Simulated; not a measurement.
Computed results, one entry a study.

## Structural relaxation of glassy Na2Si4O9 (165 atoms)

The cell holds 165 atoms: 22 Na, 99 O and 44 Si. Its edges and angles: a = 13.239 Å, b = 13.239 Å, c = 13.239 Å, α = 90.0°, β = 90.0°, γ = 90.0°. 165 atoms (22 Na, 99 O, 44 Si) placed at random at 2.38 g/cm^3, melted at 4500 K for 20 ps at fixed volume with the Morse and Coulomb pair potential with partial charges (Pedone, Malavasi, Menziani, Cormack and Segre, J. Phys. Chem. B 110, 11780 (2006)). Quenched from 4500 K to 300 K at 20 K/ps and fixed volume, held 5 ps. The density is a measured one.; then relaxed.

| Property | Result |
| --- | --- |
| method | Kohn-Sham DFT, RPBE, PAW (set soft_2), plane waves |
| program | unnamed code |
| settings of one run | cutoff 420 eV, 1×1×1 k-mesh, fixed occupations, threads 4, repeats 1×1×1 |
| cost | 3 runs, 4.9 min in all on 4 threads of AMD EPYC 9R45, shared host (the runs of this entry) |
| notes | One k-point samples the zone, so gaps and level spacings can miss the band edges. The program’s warnings: xc potential rough in thin density. The highest filled and lowest empty levels differ by 3.48 eV (at Γ alone); a semilocal functional tends to put such gaps too low. In a disordered cell it changes from sample to sample, and tail or defect levels can set it. |
| energy change in the relaxation | -95.97 meV/atom |
| r.m.s. displacement | 0.393 Å |
| largest displacement | 1.176 Å |
| free energy per atom | -711.4981 eV/atom |
| pressure | 1.708 GPa |
| r.m.s. force component | 0.00477 eV/Å |
| spacing of highest filled and lowest empty level | 3.479 eV |
| wall time of the 3 DFT runs | 4.9 min |

Relaxation lowers the energy by 96.0 meV/atom and moves atoms by 0.39 Å r.m.s.; the r.m.s. force component goes from 1.4 to 0.0048 eV/Å, the pressure goes from 8.1 to 1.7 GPa, and the gap from 2.69 to 3.48 eV. By the final cutoffs 11 of 272 bonded pairs parted and 19 joined. First to last step the energy falls by 15.836 eV; the largest move, 1.18 Å, is that of Na12.

[Hosts, paths, dates, database ids (printed as entryN), source tags and the programs' standing remarks are cut or masked in the printed files.]
